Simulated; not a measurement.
# Angle-resolved view of the (100) face of bcc W (8-atom slab), part 2 of 2

How far below the vacuum do the levels of the (100) face of bcc W (8-atom slab) lie, and where along the normal do they sit? Spin–orbit coupling is left out of the bands unless a step names it.

From the literature, measured:
- Band energy, second peak, energy below Fermi level (Ref. 1): 0.78 eV (field emission energy spectroscopy; clean tungsten facet, earlier experiment; literature value; field emission peak position, energy given as positive below Fermi level). Quoted in “Surface States and Resonances in Field Emission from Low Index Facets of Clean Tungsten”, 2001, arxiv:cond-mat/0105500.

DFT, PBEsol, plane-wave PAW, scalar-relativistic; PAW set soft_1.

So far, work function, upper face (eV): step 2 (relaxation) 4.20.

## Step 3: Layer-resolved bands, DOS and potential (continued)

Regions along c: top from 16.7 to 22.9 Å, middle from 11.3 to 15.7 Å.

States with weight above 0.08 nearest the zero at M of the zone, within the window kept, -8.0 to 1.3 eV (levels that the program groups as degenerate share a row):

| E (eV) | weight, total | weight, top | weight, middle |
| --- | --- | --- | --- |
| -4.99 | 2.00 | 0.56 | 0.34 |
| -3.74 | 2.00 | 0.52 | 0.86 |
| -3.44 | 2.00 | 0.10 | 1.54 |
| -3.41 | 2.00 | 0.31 | 0.87 |
| -3.07 | 2.00 | 0.49 | 0.61 |
| -2.61 | 2.00 | 0.65 | 0.40 |
| -2.55 | 2.00 | 0.70 | 0.42 |
| -2.07 | 2.00 | 0.76 | 0.39 |
| -1.26 | 2.00 | 0.56 | 0.59 |
| -0.08 | 2.00 | 0.30 | 1.12 |

States with weight above 0.08 nearest the zero at Γ of the zone, within the window kept, -8.0 to 1.3 eV (levels that the program groups as degenerate share a row):

| E (eV) | weight, total | weight, top | weight, middle |
| --- | --- | --- | --- |
| -1.09 | 2.00 | 0.31 | 0.86 |
| -0.84 | 1.00 | 0.35 | 0.11 |
| -0.75 | 2.00 | 0.61 | 0.47 |
| -0.31 | 2.00 | 0.75 | 0.36 |
| -0.23 | 1.00 | 0.49 | 0.01 |
| -0.22 | 1.00 | 0.49 | 0.01 |
| -0.17 | 1.00 | 0.29 | 0.42 |
| 0.02 | 1.00 | 0.29 | 0.37 |
| 0.29 | 2.00 | 0.66 | 0.51 |
| 0.86 | 1.00 | 0.17 | 0.42 |

States with weight above 0.08 nearest the zero at X of the zone, within the window kept, -8.0 to 1.3 eV (levels that the program groups as degenerate share a row):

| E (eV) | weight, total | weight, top | weight, middle |
| --- | --- | --- | --- |
| -3.35 | 2.00 | 0.30 | 1.07 |
| -2.79 | 2.00 | 0.32 | 0.92 |
| -2.78 | 2.00 | 0.60 | 0.35 |
| -2.34 | 2.00 | 0.59 | 0.41 |
| -1.80 | 2.00 | 0.59 | 0.77 |
| -1.12 | 2.00 | 0.59 | 0.72 |
| -0.54 | 2.00 | 0.48 | 0.67 |
| -0.12 | 2.00 | 0.43 | 0.86 |
| 0.42 | 2.00 | 0.43 | 0.77 |
| 1.29 | 2.00 | 0.56 | 0.62 |

The largest force component on a free atom is 0.064 eV/Å, so the geometry isn't quite at rest for these settings. At the Fermi level the DOS is 6.19 states/eV a cell, and on the broadened curves W 5d holds 87 % of the total there.

## Step 4: Z+1 stand-in on atom 1

System of this step: ReW31. The cell holds 32 atoms: 1 Re and 31 W. Cell: a = 6.329 Å, b = 6.329 Å, c = 27.076 Å, α = 90.0°, β = 90.0°, γ = 90.0°. It derives from W. Regions: L1, 4 atoms (1 Re and 3 W); L2, 4 atoms (4 W); L3, 4 atoms (4 W); mid, 8 atoms (8 W); rest, 12 atoms (12 W). Vacuum lies along c.

An atom with a screened core hole acts much like the next element, so total energies with that element on different sites give core-level shifts. The cell is repeated 2×2×1 to part the stand-in from its images.

The input, input.yaml:

```yaml
crystal:
  lattice:
    - [6.32938, 0.0, 0.0]
    - [0.0, 6.32938, 0.0]
    - [0.0, 0.0, 27.076415]
  atoms:
    - { symbol: Re, position: [0.5, 0.5, 0.6971505597] }
    - { symbol: W, position: [0.5, 1.0, 0.6971505597] }
    - { symbol: W, position: [1.0, 0.5, 0.6971505597] }
    - { symbol: W, position: [1.0, 1.0, 0.6971505597] }
    - { symbol: W, position: [0.25, 0.25, 0.6460425915] }
    - { symbol: W, position: [0.25, 0.75, 0.6460425915] }
    - { symbol: W, position: [0.75, 0.25, 0.6460425915] }
    - { symbol: W, position: [0.75, 0.75, 0.6460425915] }
[... 20 atom lines left out ...]
    - { symbol: W, position: [0.25, 0.25, 0.3028494403] }
    - { symbol: W, position: [0.25, 0.75, 0.3028494403] }
    - { symbol: W, position: [0.75, 0.25, 0.3028494403] }
    - { symbol: W, position: [0.75, 0.75, 0.3028494403] }
kpoints:
  mp_grid: { grid: [6, 6, 1] }
scf:
  occupations: { method: fermi_dirac, width: 0.05 }
  n_extra_bands: 10
hamiltonian:
  xc: pbesol
  pseudopotentials: { kind: paw, paw: { folder: soft_1 }, xc_functional: pbe }
output:
  forces: true
  write_potential: true
  volumetric_format: []
efield:
  axis: 3
  dipole_correction: true
```

Started as:

```sh
dft run input.yaml --threads 4 --pin off --max-ram 14336MiB --backend cpu --events-out ev --progress --plain --runs-dir out
```

It took 4.2 min on 4 threads of Intel Xeon at 2.50GHz (Skylake/Cascade Lake), shared host; peak memory 5.6 GiB.

This step gave:

```yaml
free_energy: -328702.0503 eV
energy_at_zero_smearing: -328701.9480 eV
smearing_term_ts: 0.2047 eV
fermi_energy: 8.164 eV
symmetry_operations: 8
```

## Step 5: Z+1 stand-in on atom 5

System of this step: ReW31. The cell holds 32 atoms: 31 W and 1 Re. Its edges and angles: a = 6.329 Å, b = 6.329 Å, c = 27.076 Å, α = 90.0°, β = 90.0°, γ = 90.0°. It derives from W. Regions: L1, 4 atoms (4 W); L2, 4 atoms (1 Re and 3 W); L3, 4 atoms (4 W); mid, 8 atoms (8 W); rest, 12 atoms (12 W). Vacuum lies along c.

The same swap on atom 5.

Changes to input.yaml since step 4:

```diff
@@ -6,3 +6,3 @@
   atoms:
-    - { symbol: Re, position: [0.5, 0.5, 0.6971505597] }
+    - { symbol: W, position: [0.5, 0.5, 0.6971505597] }
     - { symbol: W, position: [0.5, 1.0, 0.6971505597] }
@@ -10,3 +10,3 @@
     - { symbol: W, position: [1.0, 1.0, 0.6971505597] }
-    - { symbol: W, position: [0.25, 0.25, 0.6460425915] }
+    - { symbol: Re, position: [0.25, 0.25, 0.6460425915] }
     - { symbol: W, position: [0.25, 0.75, 0.6460425915] }
```

It took 4.1 min on 4 threads; peak memory 5.6 GiB.

This step gave:

```yaml
free_energy: -328701.7983 eV
energy_at_zero_smearing: -328701.6957 eV
smearing_term_ts: 0.2051 eV
fermi_energy: 8.182 eV
```

## Step 6: Z+1 stand-in on atom 9

System of this step: ReW31. The cell holds 32 atoms: 31 W and 1 Re. Cell: a = 6.329 Å, b = 6.329 Å, c = 27.076 Å, α = 90.0°, β = 90.0°, γ = 90.0°. It derives from W. Regions: L1, 4 atoms (4 W); L2, 4 atoms (4 W); L3, 4 atoms (1 Re and 3 W); mid, 8 atoms (8 W); rest, 12 atoms (12 W). Vacuum lies along c.

The same swap on atom 9.

Changes to input.yaml since step 5:

```diff
@@ -10,3 +10,3 @@
     - { symbol: W, position: [1.0, 1.0, 0.6971505597] }
-    - { symbol: Re, position: [0.25, 0.25, 0.6460425915] }
+    - { symbol: W, position: [0.25, 0.25, 0.6460425915] }
     - { symbol: W, position: [0.25, 0.75, 0.6460425915] }
@@ -14,3 +14,3 @@
     - { symbol: W, position: [0.75, 0.75, 0.6460425915] }
-    - { symbol: W, position: [0.5, 0.5, 0.5864234367] }
+    - { symbol: Re, position: [0.5, 0.5, 0.5864234367] }
     - { symbol: W, position: [0.5, 1.0, 0.5864234367] }
```

It took 4.2 min on 4 threads; peak memory 5.6 GiB; 15 min of CPU time.

This step gave:

| Item | Value |
| --- | --- |
| free energy | -328701.6927 eV |
| energy at zero smearing | -328701.5858 eV |
| smearing term TS | 0.2137 eV |

## Step 7: Z+1 stand-in on atom 13

System of this step: ReW31. The cell holds 32 atoms: 31 W and 1 Re. Cell: a = 6.329 Å, b = 6.329 Å, c = 27.076 Å, α = 90.0°, β = 90.0°, γ = 90.0°. It derives from W. Regions: L1, 4 atoms (4 W); L2, 4 atoms (4 W); L3, 4 atoms (4 W); mid, 8 atoms (1 Re and 7 W); rest, 12 atoms (12 W). Vacuum lies along c.

The same swap on atom 13.

Changes to input.yaml since step 6:

```diff
@@ -14,3 +14,3 @@
     - { symbol: W, position: [0.75, 0.75, 0.6460425915] }
-    - { symbol: Re, position: [0.5, 0.5, 0.5864234367] }
+    - { symbol: W, position: [0.5, 0.5, 0.5864234367] }
     - { symbol: W, position: [0.5, 1.0, 0.5864234367] }
@@ -18,3 +18,3 @@
     - { symbol: W, position: [1.0, 1.0, 0.5864234367] }
-    - { symbol: W, position: [0.25, 0.25, 0.529219987] }
+    - { symbol: Re, position: [0.25, 0.25, 0.529219987] }
     - { symbol: W, position: [0.25, 0.75, 0.529219987] }
```

The job ended after 3.9 min (4 threads; peak memory 5.6 GiB; 15 min of CPU time).

Numbers from this step:

```
free energy             : -328701.7188 eV
energy at zero smearing : -328701.6150 eV
smearing term TS        : 0.2075 eV
Fermi energy            : 8.192 eV
```

## Step 8: Shifts from the Z+1 runs

An atom with a screened core hole acts like the next element, so the difference of two such total energies is the shift between the two sites; positive is more bound. Shifts count from the last listed atom of each element.

| atom | region | replaced by | shell meant | free energy (eV) | shift (eV) |
| --- | --- | --- | --- | --- | --- |
| W1 | layer 1 | Re | 4f | -328702.050 | -0.33 |
| W5 | layer 2 | Re | 4f | -328701.798 | -0.08 |
| W9 | layer 3 | Re | 4f | -328701.693 | +0.03 |
| W13 | middle | Re | 4f | -328701.719 | +0.00 |

The stand-in's nearest image is 6.3 Å away. The method gives no absolute levels and the same shift for every shell of an atom.

## Step 9: Results

| Property | Result |
| --- | --- |
| work function | 4.20 eV |
| states held at the top | -0.22 eV at Γ (49 % on each face); -0.23 eV at Γ (49 % on each face) |
| W 5d centre of the filled part above −10 eV, from the plotted curve, middle | -3.01 eV |
| W 5d centre of the filled part above −10 eV, from the plotted curve, layer 1 | -2.02 eV |
| W 5d centre of the filled part above −10 eV, from the plotted curve, layer 3 | -3.05 eV |
| W core shifts among the listed atoms, from the last listed one | -0.33 to +0.03 eV |

**Reading.** The Fermi level of the (100) face of bcc W (8-atom slab) lies 4.20 eV below the vacuum. 2 levels of weight over 0.3 between −3.0 and 1.3 eV at the labelled points keep to the outer layers (over 36 % in the top region, under 6 % in the middle), as surface states do (in so thin a slab a quantum-well level with a node in the middle can look the same); of these the nearest to the zero is at -0.22 eV (Γ). Core shifts by the Z+1 route: W -0.33 to +0.03 eV. Among the sites run, the most bound W 4f level is that of W9 (layer 3), bonded to 14 W; the least bound, 0.36 eV shallower, that of W1 (layer 1), bonded to 9 W. At 21.2 eV the valence spectrum has its highest listed peaks within 10.7 eV at 0.4 eV (W 5d), 2.1 eV (W 5d), 2.9 eV (W 5d), 3.0 eV (W 5d) and 4.2 eV (W 5d). At 1486.7 eV the valence spectrum has its highest listed peaks within 10.7 eV at 0.4 eV (W 5d), 2.1 eV (W 5d), 3.1 eV (W 5d) and 4.2 eV (W 5d). The shell named is the one with most of the intensity, cross sections included, not always the one with most states there. In the main run, from 1486.7 eV towards hard X-rays the W 6s share grows by 10 points, as its cross section falls more slowly with photon energy than those of the shells it gains on. No difference from the measured values is worked out, since they weren't matched one to one with these outputs. Small or evenly spaced maxima in the DOS and spectra can be ripples of the k-mesh or the slab's few quantum-well levels. Spin–orbit coupling is left out, which matters for the heavy atoms here. The slab's own atoms span 10.7 Å, so bulk bands appear as a few quantum-well levels, and states of the two faces can mix.

[Logs are printed without paths, hosts, clocks, repeated set-up lines and the standing remarks that a program may print on its own settings, such as how far it seeks lower states.]

[Hosts, paths, dates, database ids (printed as entryN), source tags and the programs' standing remarks are cut or masked in the printed files.]

[Maps of the electrostatic potential energy from the program leave out the sawtooth potential of an applied field or a dipole correction, so their vacuum need not be flat; work functions include it.]
